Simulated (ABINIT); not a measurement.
# AlN (F-43m): a self-consistent loop beyond G0W0, cycle by cycle

Aim: iterate the self-energy on AlN (F-43m) and follow the gap from cycle to cycle.

Main program and level: ABINIT 10.8.3; LDA and many-body steps on it, plane waves.

## (1) Starting point

The structure is cubic, space group F-43m (No. 216). Conventional cell: a = 4.368 Å, b = 4.368 Å, c = 4.368 Å, α = 90.00°, β = 90.00°, γ = 90.00°. Nearest to Al lie 4 N at 1.89 Å. Nearest to N lie 4 Al at 1.89 Å. Farther neighbours and most contacts between anions are not listed.

As a file:

```cif
data_structure
_symmetry_space_group_name_H-M 'P 1'
_symmetry_Int_Tables_number 1
_cell_length_a 3.0886
_cell_length_b 3.0886
_cell_length_c 3.0886
_cell_angle_alpha 60.000
_cell_angle_beta 60.000
_cell_angle_gamma 60.000
_cell_volume 20.83
loop_
_atom_site_label
_atom_site_type_symbol
_atom_site_fract_x
_atom_site_fract_y
_atom_site_fract_z
_atom_site_occupancy
Al1 Al 0.00000 0.00000 0.00000 1
N2 N 0.75000 0.75000 0.75000 1
```

The cell and positions are those that the Materials Project relaxed with its own functionals (PBE, PBE+U or r2SCAN), kept fixed. This is not the form that AlN usually takes at ambient conditions.

## (2) Empty states on the mesh, 6×6×6 mesh, 90 bands

This step: ABINIT 10.8.3; DFT, LDA, plane waves, norm-conserving pseudopotentials.

The sums over transitions need many empty states on a uniform mesh; this step solves for them.

run.abi

```
acell 3*1.0 Angstrom
rprim 
  -0.000000000000 2.183993559600 2.183993559600
  2.183993559600 -0.000000000000 2.183993559600
  2.183993559600 2.183993559600 -0.000000000000
ntypat 2
znucl 13 7
natom 2
typat 1 2
xred 
  0.000000000000 0.000000000000 0.000000000000
  0.750000000000 0.750000000000 0.750000000000
pp_dirpath "pseudos"
pseudos "Al.upf, N.upf"
ecut 36
ngkpt 6 6 6
nshiftk 1
shiftk 0 0 0
kptopt 1
chksymbreak 0
irdden 1
istwfk *1
nband 90
prtvol 0
optdriver 6
gwr_task "HDIAGO"
paral_kgb 0
occopt 1
indata_prefix "in"
outdata_prefix "out"
tmpdata_prefix "tmp"
```

On the command line:

```bash
OMP_NUM_THREADS=1 mpirun -n 8 abinit run.abi > log
```

What it wrote:

```text
.Version 10.8.3 of ABINIT. v10.8.2 released Aug 2026.

 Symmetries : space group F-4 3 m (#216); Bravais cF (face-center cubic)
[... echo of the input left out ...]
== DATASET  1 ==================================================================
-   mpi_nproc: 8, omp_nthreads: 1 (-1 if OMP is not activated)

--- !DatasetInfo
iteration_state: {dtset: 1, }
dimensions: {natom: 2, nkpt: 16, mband: 90, nsppol: 1, nspinor: 1, nspden: 1, mpw: 1464, }
cutoff_energies: {ecut:  36.0, pawecutdg:  -1.0, }
[...]
Indirect band gap semiconductor
 Fundamental gap:     3.259 (eV)
   VBM:     5.508 (eV) at k: [ 0.0000E+00,  0.0000E+00,  0.0000E+00]
   CBM:     8.767 (eV) at k: [ 5.0000E-01,  5.0000E-01,  0.0000E+00]
 Direct gap:         4.243 (eV) at k: [ 0.0000E+00,  0.0000E+00,  0.0000E+00]

== END DATASET(S) ==============================================================
================================================================================

 -outvars: echo values of variables after computation  --------
           etotal      0.0000000000E+00
            nband          90
             nkpt          16
          spgroup         216
 [... the other variables as echoed above ...]

 Calculation completed.
```

It took 6.6 s on 8 MPI ranks of Arm Neoverse V2, shared host; peak memory 1.4 GiB; 52 s of CPU time.

This step gave:

```
gap                                                           : 3.259 eV
k of the valence top                                          : 0, 0, 0
k of the conduction bottom                                    : 0.5, 0.5, 0
least direct gap                                              : 4.243 eV
k points computed                                             : 16
lowest point of the top converged band, above the valence top : 125.0887 eV
```

On this mesh the gap is 3.259 eV.

The density comes from a self-consistent run that is not shown.

## (3) Screening, 6×6×6 mesh, 82 bands, screening to 264 eV

The RPA dielectric matrix is built and inverted for each q.

This step: RPA screening on LDA, plane waves, norm-conserving pseudopotentials.

run.abi: that of step 2 with these lines changed.

```diff
@@ -20,10 +20,11 @@
 chksymbreak 0
-irdden 1
 istwfk *1
-nband 90
-prtvol 0
-optdriver 6
-gwr_task "HDIAGO"
-paral_kgb 0
 occopt 1
+irdwfk 1
+optdriver 3
+nband 82
+ecuteps 9.7
+inclvkb 2
+awtr 1
+symchi 1
 indata_prefix "in"
```

What it wrote:

```text
.Version 10.8.3 of ABINIT. v10.8.2 released Aug 2026.

 Symmetries : space group F-4 3 m (#216); Bravais cF (face-center cubic)
[... echo of the input left out ...]
== DATASET  1 ==================================================================
-   mpi_nproc: 8, omp_nthreads: 1 (-1 if OMP is not activated)

--- !DatasetInfo
iteration_state: {dtset: 1, }
dimensions: {natom: 2, nkpt: 16, mband: 82, nsppol: 1, nspinor: 1, nspden: 1, mpw: 1464, }
cutoff_energies: {ecut:  36.0, pawecutdg:  -1.0, }
electrons: {nelect:   8.00000000E+00, charge:   0.00000000E+00, occopt:   1.00000000E+00, tsmear:   1.00000000E-02, }

 SCREENING: Calculation of the susceptibility and dielectric matrices

 Based on a program developped by R.W. Godby, V. Olevano, G. Onida, and L. Reining.
 Incorporated in ABINIT by V. Olevano, G.-M. Rignanese, and M. Torrent.
.Using double precision arithmetic ; gwpc =  8

[... cell and pseudopotentials left out ...]
--------------------------------------------------------------------------------

 ==== K-mesh for the wavefunctions ====
 Number of points in the irreducible wedge :    16
[... list of points left out ...]
 Together with 24 symmetry operations and time-reversal symmetry
 yields   216 points in the full Brillouin Zone.

 ==== Q-mesh for the screening function ====
 Number of points in the irreducible wedge :    16
[... list of points left out ...]
 Together with 24 symmetry operations and time-reversal symmetry
 yields   216 points in the full Brillouin Zone.

 setmesh: FFT mesh size selected  =    24x   24x   24
          total number of points  =        13824

 vcoul_init : cutoff-mode = AUXILIARY_FUNCTION
 q-points for optical limit:   1
     1)      0.000010    0.000020    0.000030

- screening: taking advantage of time-reversal symmetry
- Maximum band index for partially occupied states nbvw = 4
- Remaining bands to be divided among processors   nbcw = 78
- Number of bands treated by each node ~9

 Number of electrons calculated from density =    8.0000; Expected =    8.0000
 average of density, n =  0.056900
 r_s =    1.6129
 omega_plasma =   23.0097 [eV]

 calculating chi0 at frequencies [eV] :
  1    0.000000E+00    0.000000E+00
  2    0.000000E+00    2.300966E+01

--------------------------------------------------------------------------------
  q-point number  1        q = ( 0.000000, 0.000000, 0.000000) [r.l.u.]
--------------------------------------------------------------------------------
[... chi0 elements left out ...]
 For q-point:  0.000010 0.000020 0.000030
  dielectric constant =   4.4059
  dielectric constant without local fields =   4.8531

  Average fulfillment of the sum rule on Im[epsilon] for q-point    1 :     85.07  [%]
[... wings left out ...]
  q-point number  2        q = ( 0.166667, 0.000000, 0.000000) [r.l.u.]
--------------------------------------------------------------------------------
[... chi0 elements left out ...]
  Average fulfillment of the sum rule on Im[epsilon] for q-point    2 :     93.97  [%]

 [... 14 further q-points ...]
```

The job ended after 16 s (8 MPI ranks; peak memory 1 GiB).

Numbers from this step:

- ε∞ with local fields, on this mesh, along the program's q direction: 4.406
- the same without local fields: 4.853
- plasma frequency: 23.01 eV
- plane waves in the screening matrix: 181

Local fields lower ε∞ by 9 %.

## (4) G0W0

The self-energy is evaluated for the states that the input lists, and the levels follow from it, in one-shot runs by the linearised quasiparticle equation.

This step: G0W0 on LDA, plane waves, norm-conserving pseudopotentials.

run.abi: that of step 3 with these lines changed.

```diff
@@ -23,8 +23,19 @@
 irdwfk 1
-optdriver 3
+optdriver 4
 nband 82
+gwcalctyp 0
+ecutsigx 36
+symsigma 1
+nkptgw 3
+kptgw 
+  0.0000000000 0.0000000000 0.0000000000
+  0.5000000000 0.5000000000 0.0000000000
+  0.5000000000 0.0000000000 0.0000000000
+bdgw 
+  2 8
+  3 6
+  3 6
 ecuteps 9.7
-inclvkb 2
-awtr 1
-symchi 1
+irdscr 1
+ppmodel 1
 indata_prefix "in"
```

What it wrote:

```text
.Version 10.8.3 of ABINIT. v10.8.2 released Aug 2026.

 Symmetries : space group F-4 3 m (#216); Bravais cF (face-center cubic)
[... echo of the input left out ...]
== DATASET  1 ==================================================================
-   mpi_nproc: 8, omp_nthreads: 1 (-1 if OMP is not activated)

--- !DatasetInfo
iteration_state: {dtset: 1, }
dimensions: {natom: 2, nkpt: 16, mband: 82, nsppol: 1, nspinor: 1, nspden: 1, mpw: 1464, }
cutoff_energies: {ecut:  36.0, pawecutdg:  -1.0, }
electrons: {nelect:   8.00000000E+00, charge:   0.00000000E+00, occopt:   1.00000000E+00, tsmear:   1.00000000E-02, }

 SIGMA: Calculation of the GW corrections

 Based on a program developped by R.W. Godby, V. Olevano, G. Onida, and L. Reining.
 Incorporated in ABINIT by V. Olevano, G.-M. Rignanese, and M. Torrent.
.Using double precision arithmetic ; gwpc =  8

[... cell and pseudopotentials left out ...]
--------------------------------------------------------------------------------

 ==== K-mesh for the wavefunctions ====
 Number of points in the irreducible wedge :    16
[... list of points left out ...]
 Together with 24 symmetry operations and time-reversal symmetry
 yields   216 points in the full Brillouin Zone.

 ==== Q-mesh for screening function ====
 Number of points in the irreducible wedge :    16
[... list of points left out ...]
 Together with 24 symmetry operations and time-reversal symmetry
 yields   216 points in the full Brillouin Zone.

 vcoul_init : cutoff-mode = AUXILIARY_FUNCTION
 q-points for optical limit:   1
     1)      0.000010    0.000020    0.000030
 setmesh: FFT mesh size selected  =    32x   32x   32
          total number of points  =        32768

 Number of electrons calculated from density =    8.0000; Expected =    8.0000
 average of density, n =  0.056900
 r_s =    1.6129
 omega_plasma =   23.0097 [eV]

 === KS Band Gaps ===
  >>>> For spin  1
   Minimum direct gap =   4.2434 [eV], located at k-point      :   0.0000  0.0000  0.0000
   Fundamental gap    =   3.2588 [eV], Top of valence bands at :   0.0000  0.0000  0.0000
                                       Bottom of conduction at :   0.5000  0.5000  0.0000
 SIGMA fundamental parameters:
 PLASMON POLE MODEL  1
 number of plane-waves for SigmaX                 1459
 number of plane-waves for SigmaC and W            181
 number of plane-waves for wavefunctions          1459
 number of bands                                    82
 number of independent spin polarizations            1
 number of spinorial components                      1
 number of k-points in IBZ                          16
 number of q-points in IBZ                          16
 number of symmetry operations                      24
 number of k-points in BZ                          216
 number of q-points in BZ                          216
 number of frequencies for dSigma/dE                 9
 frequency step for dSigma/dE [eV]                0.25
 number of omega for Sigma on real axis              0
 max omega for Sigma on real axis  [eV]           0.00
 zcut for avoiding poles [eV]                     0.10

 EPSILON^-1 parameters (SCR file):
 dimension of the eps^-1 matrix on file            181
 dimension of the eps^-1 matrix used               181
 number of plane-waves for wavefunctions          1459
 number of bands                                    82
 number of q-points in IBZ                          16
 number of frequencies                               2
 number of real frequencies                          1
 number of imag frequencies                          1

 matrix elements of self-energy operator (all in [eV])

 Perturbative Calculation

--- !SelfEnergy_ee
iteration_state: {dtset: 1, }
kpoint     : [   0.000,    0.000,    0.000, ]
spin       : 1
KS_gap     :    4.243
QP_gap     :    5.777
Delta_QP_KS:    1.534
data: !SigmaeeData |
     Band     E0 <VxcDFT>   SigX SigC(E0)      Z dSigC/dE  Sig(E)    E-E0       E
        2   5.508 -16.793 -20.942   3.015   0.784  -0.275 -17.682  -0.889   4.619
        3   5.508 -16.793 -20.942   3.015   0.784  -0.275 -17.682  -0.889   4.619
        4   5.508 -16.793 -20.942   3.015   0.784  -0.275 -17.682  -0.889   4.619
        5   9.752 -12.739  -8.149  -3.798   0.813  -0.230 -12.095   0.644  10.396
        6  17.867 -10.150  -4.112  -5.070   0.814  -0.228  -9.361   0.789  18.655
        7  17.867 -10.150  -4.112  -5.070   0.814  -0.228  -9.361   0.789  18.655
[...]
--- !SelfEnergy_ee
iteration_state: {dtset: 1, }
kpoint     : [   0.500,    0.500,    0.000, ]
spin       : 1
KS_gap     :    5.055
QP_gap     :    6.743
Delta_QP_KS:    1.688
data: !SigmaeeData |
     Band     E0 <VxcDFT>   SigX SigC(E0)      Z dSigC/dE  Sig(E)    E-E0       E
[...]
--- !SelfEnergy_ee
iteration_state: {dtset: 1, }
kpoint     : [   0.500,    0.000,    0.000, ]
spin       : 1
KS_gap     :    7.770
QP_gap     :    9.509
Delta_QP_KS:    1.739
data: !SigmaeeData |
     Band     E0 <VxcDFT>   SigX SigC(E0)      Z dSigC/dE  Sig(E)    E-E0       E
[...]
4   5.021 -16.447 -20.801   3.127   0.783  -0.277 -17.408  -0.961   4.059
        5  12.791 -11.276  -5.944  -4.386   0.822  -0.216 -10.498   0.778  13.569
        6  15.275 -13.397  -6.822  -5.188   0.783  -0.277 -12.310   1.086  16.361

== END DATASET(S) ==============================================================
================================================================================

 -outvars: echo values of variables after computation  --------
           etotal      0.0000000000E+00
            nband          82
             nkpt          16
          spgroup         216
 [... the other variables as echoed above ...]

 Calculation completed.
```

The job ended after 7.3 s (8 MPI ranks; peak memory 1.2 GiB).

Numbers from this step:

- G0W0 gap on the points computed: 4.713 eV
- starting gap on the mesh: 3.259 eV
- k of the valence top: 0, 0, 0
- k of the conduction bottom: 0.5, 0.5, 0
- Z at the valence top: 0.784
- Z at the conduction bottom: 0.834
- least direct G0W0 gap on the computed points: 5.777 eV

The gap on the mesh goes from 3.26 eV to 4.71 eV, a correction of +1.45 eV.

## (5) QSGW, cycle 1

This step: QSGW on LDA, plane waves, norm-conserving pseudopotentials.

run.abi: that of step 4 with these lines changed.

```diff
@@ -25,14 +25,40 @@
 nband 82
-gwcalctyp 0
+gwcalctyp 28
 ecutsigx 36
-symsigma 1
-nkptgw 3
+symsigma 0
+nkptgw 16
 kptgw 
   0.0000000000 0.0000000000 0.0000000000
+  0.1666666667 0.0000000000 0.0000000000
+  0.3333333333 0.0000000000 0.0000000000
+  0.5000000000 0.0000000000 0.0000000000
+  0.1666666667 0.1666666667 0.0000000000
+  0.3333333333 0.1666666667 0.0000000000
+  0.5000000000 0.1666666667 0.0000000000
+  -0.3333333333 0.1666666667 0.0000000000
+  -0.1666666667 0.1666666667 0.0000000000
+  0.3333333333 0.3333333333 0.0000000000
+  0.5000000000 0.3333333333 0.0000000000
+  -0.3333333333 0.3333333333 0.0000000000
   0.5000000000 0.5000000000 0.0000000000
-  0.5000000000 0.0000000000 0.0000000000
+  0.5000000000 0.3333333333 0.1666666667
+  -0.3333333333 0.3333333333 0.1666666667
+  -0.3333333333 0.5000000000 0.1666666667
 bdgw 
-  2 8
-  3 6
-  3 6
+  1 13
+  1 13
+  1 13
+  1 13
+  1 13
+  1 13
+  1 13
+  1 13
+  1 13
+  1 13
+  1 13
+  1 13
+  1 13
+  1 13
+  1 13
+  1 13
 ecuteps 9.7
@@ -40,2 +66,3 @@
 ppmodel 1
+rhoqpmix 0.3
 indata_prefix "in"
```

What it wrote:

```text
.Version 10.8.3 of ABINIT. v10.8.2 released Aug 2026.

 Symmetries : space group F-4 3 m (#216); Bravais cF (face-center cubic)
[... echo of the input left out ...]
== DATASET  1 ==================================================================
-   mpi_nproc: 8, omp_nthreads: 1 (-1 if OMP is not activated)

--- !DatasetInfo
iteration_state: {dtset: 1, }
dimensions: {natom: 2, nkpt: 16, mband: 82, nsppol: 1, nspinor: 1, nspden: 1, mpw: 1464, }
cutoff_energies: {ecut:  36.0, pawecutdg:  -1.0, }
electrons: {nelect:   8.00000000E+00, charge:   0.00000000E+00, occopt:   1.00000000E+00, tsmear:   1.00000000E-02, }

 SIGMA: Calculation of the GW corrections

 Based on a program developped by R.W. Godby, V. Olevano, G. Onida, and L. Reining.
 Incorporated in ABINIT by V. Olevano, G.-M. Rignanese, and M. Torrent.
.Using double precision arithmetic ; gwpc =  8

[... cell and pseudopotentials left out ...]
--------------------------------------------------------------------------------

 ==== K-mesh for the wavefunctions ====
 Number of points in the irreducible wedge :    16
[... list of points left out ...]
 Together with 24 symmetry operations and time-reversal symmetry
 yields   216 points in the full Brillouin Zone.

 ==== Q-mesh for screening function ====
 Number of points in the irreducible wedge :    16
[... list of points left out ...]
 Together with 24 symmetry operations and time-reversal symmetry
 yields   216 points in the full Brillouin Zone.

 vcoul_init : cutoff-mode = AUXILIARY_FUNCTION
 q-points for optical limit:   1
     1)      0.000010    0.000020    0.000030
 setmesh: FFT mesh size selected  =    32x   32x   32
          total number of points  =        32768

 Number of electrons calculated from density =    8.0000; Expected =    8.0000
[...]
QP_gap     :   10.502
Delta_QP_KS:    2.411
data: !SigmaeeData |
     Band     E_DFT   <VxcDFT>   E(N-1)  <Hhartree>   SigX  SigC[E(N-1)]    Z     dSigC/dE  Sig[E(N)]  DeltaE  E(N)_pert E(N)_diago
[...]
--- !SelfEnergy_ee
iteration_state: {dtset: 1, }
kpoint     : [  -0.333,    0.500,    0.167, ]
spin       : 1
KS_gap     :    7.722
QP_gap     :   10.094
Delta_QP_KS:    2.372
data: !SigmaeeData |
     Band     E_DFT   <VxcDFT>   E(N-1)  <Hhartree>   SigX  SigC[E(N-1)]    Z     dSigC/dE  Sig[E(N)]  DeltaE  E(N)_pert E(N)_diago
[...]
12    31.087   -12.194    31.087    43.281    -4.190    -7.274     1.000     0.000   -11.464     0.730    31.817    31.858
       13    33.257   -10.807    33.257    44.064    -2.655    -7.818     1.000     0.000   -10.473     0.333    33.591    33.607

 New Fermi energy :        2.538361E-01 Ha ,    6.907231E+00 eV
 New Exchange energy :    -3.127687E+00 Ha ,   -8.510869E+01 eV

 === QP Band Gaps ===
  >>>> For spin  1
   Minimum direct gap =   6.1740 [eV], located at k-point      :   0.0000  0.0000  0.0000
   Fundamental gap    =   5.0716 [eV], Top of valence bands at :   0.0000  0.0000  0.0000
                                       Bottom of conduction at :   0.5000  0.5000  0.0000

 writing QP data on file : out_QPS

 Convergence of QP corrections
 >>>>> For spin  1 <<<<<
.  kptgw no:  1; Maximum DeltaE = (  -1.861  -0.057) for band index:  1
.  kptgw no:  2; Maximum DeltaE = (  -1.853   0.002) for band index:  1
.  kptgw no:  3; Maximum DeltaE = (  -1.898   0.019) for band index:  1
[...]
.  kptgw no: 15; Maximum DeltaE = (  -1.963   0.023) for band index:  1
.  kptgw no: 16; Maximum DeltaE = (  -1.980   0.013) for band index:  1

== END DATASET(S) ==============================================================
================================================================================

 -outvars: echo values of variables after computation  --------
           etotal      0.0000000000E+00
            nband          82
             nkpt          16
          spgroup         216
 [... the other variables as echoed above ...]

 Calculation completed.
```

Run time: 3.9 min. Hardware: 8 MPI ranks; peak memory 1.9 GiB.

This step gave:

| Item | Value |
| --- | --- |
| quasiparticle gap on the mesh | 5.072 eV |
| gap of the density functional on the mesh | 3.259 eV |
| k of the valence top | 0, 0, 0 |
| k of the conduction bottom | 0.5, 0.5, 0 |
| Z at the valence top | 1 |
| Z at the conduction bottom | 1 |
| least direct quasiparticle gap on the computed points | 6.174 eV |

Against G0W0 in ABINIT (6×6×6 mesh, 82 bands, screening to 264 eV, Godby-Needs plasmon pole), the gap moves by +0.359 eV.

[end of part 1 of 3]

[Paths, hosts, dates, memory and timing lines, banners, echoed tables and standing remarks are left out of the program output.]

[Logs are printed without paths, hosts, clocks, repeated set-up lines and the standing remarks that a program may print on its own settings, such as how far it seeks lower states.]

[Runs of the session that timed out or met a known fault of the program may be left out.]

[Hosts, paths, dates, database ids (printed as entryN), source tags and the programs' standing remarks are cut or masked in the printed files.]

[G0W0 gaps are taken among the corrected bands and points alone; a level outside them can change the order at an edge.]

[Where the unnamed code stands beside ABINIT at settings called matched, ABINIT's density can come from a denser mesh and the files from another edition; pairs whose starting gaps differed by over 0.03 eV were left out, so agreement reads better than it is.]
